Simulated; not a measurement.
## CaO (Lime, Fm-3m): top mode with the field, highest of q along x, y and z against volume, fitted and tested on a withheld row

System: CaO (Lime, Fm-3m), 1 O and 1 Ca in the cell. From the study “Phonons of CaO (Lime, Fm-3m) against volume”.

Method: DFT LDA, scalar-relativistic, plane waves, PAW; PAW set soft_1. Settings shared by all rows: cutoff 420 eV, 8×8×8 k-mesh. These are harmonic frequencies at zero temperature: anharmonic shifts, linewidths and thermal expansion are left out. The PAW files were made for PBE; the program adapts parts of them to the functional of the run, but their partial waves stay those of PBE, an approximation that was not tested in this session. Only the zone centre was solved, so an instability at another wavevector cannot show here.

Each row is one cell with its response, relaxed at fixed volume as far as symmetry leaves anything free; energies are extrapolated to zero smearing, and E0 is that at rest; shape and atoms are relaxed in each cell where symmetry leaves them free.

Computed values, one withheld:

| volume (Å³/atom) | top mode with the field, highest of q along x, y and z (cm⁻¹) |
| --- | --- |
| 11.735 | 638.1 |
| 11.996 | 623.3 |
| 12.257 | 609.2 |
| 12.517 | 595.5 |
| 12.778 | ? |
| 12.909 | 575.7 |
| 13.039 | 569.4 |
| 13.3 | 557.1 |
| 13.561 | 545.3 |
| 13.821 | 533.9 |

Q: Choose a law, fit it, and give the withheld top mode with the field, highest of q along x, y and z (volume = 12.778 Å³/atom).

**Law.** A mode with a constant Grüneisen parameter γ obeys ln ω = const − γ ln V, a straight line in u = ln(V/12.909). In symbols, ln ω = c0 + c1 u, with top mode with the field, highest of q along x, y and z in cm⁻¹.

**Fit.** Least squares on 9 rows: the means are -0.010441 for u and 6.3666 for ln ω; the sums about the means are Sxx = 0.0252063 and Sxy = -0.0274869. So c1 = Sxy/Sxx = -1.0905 and c0 = 6.3666 − c1 × (-0.010441) = 6.35521.

| volume (Å³/atom) | u | ln ω | computed | fit | computed − fit |
| --- | --- | --- | --- | --- | --- |
| 11.735 | -0.095349 | 6.4585 | 638.1 | 638.54 | -0.44 |
| 11.996 | -0.073351 | 6.4350 | 623.3 | 623.41 | -0.11 |
| 12.257 | -0.051828 | 6.4121 | 609.2 | 608.95 | 0.25 |
| 12.517 | -0.030837 | 6.3894 | 595.5 | 595.16 | 0.34 |
| 12.909 | 0 | 6.3556 | 575.7 | 575.48 | 0.22 |
| 13.039 | 0.01002 | 6.3446 | 569.4 | 569.23 | 0.17 |
| 13.3 | 0.029839 | 6.3227 | 557.1 | 557.06 | 0.04 |
| 13.561 | 0.049273 | 6.3013 | 545.3 | 545.38 | -0.08 |
| 13.821 | 0.068264 | 6.2802 | 533.9 | 534.20 | -0.30 |

The slope gives γ = −c1 = 1.09: the frequency falls as the cell expands.

**Prediction.** At volume = 12.778 Å³/atom, u = -0.0102, the fit gives ln ω = 6.3663, so the law predicts 581.92 cm⁻¹. The computed value is 582.1 cm⁻¹, 0.18 above the prediction (under 0.1 % of it). The row lies between fitted rows, so this is an interpolation.

Wall times in the study that this comes from, which may hold more runs than are used here (LDA, CaO, 2 atoms, k-mesh 8×8×8, cutoff 420 eV), all on 4 threads of AMD EPYC 9B45 (Zen 5), shared host:

| run | runs | wall time |
| --- | --- | --- |
| cell relaxation | 2 | 0.27 to 0.8 s each |
| DFPT phonons and Raman tensors | 1 | 7.3 s |
| SCF | 9 | 0.17 to 0.19 s each |
| DFPT phonons | 9 | 1 to 2.6 s each |

[Hosts, paths, dates, database ids (printed as entryN), source tags and the programs' standing remarks are cut or masked in the printed files.]
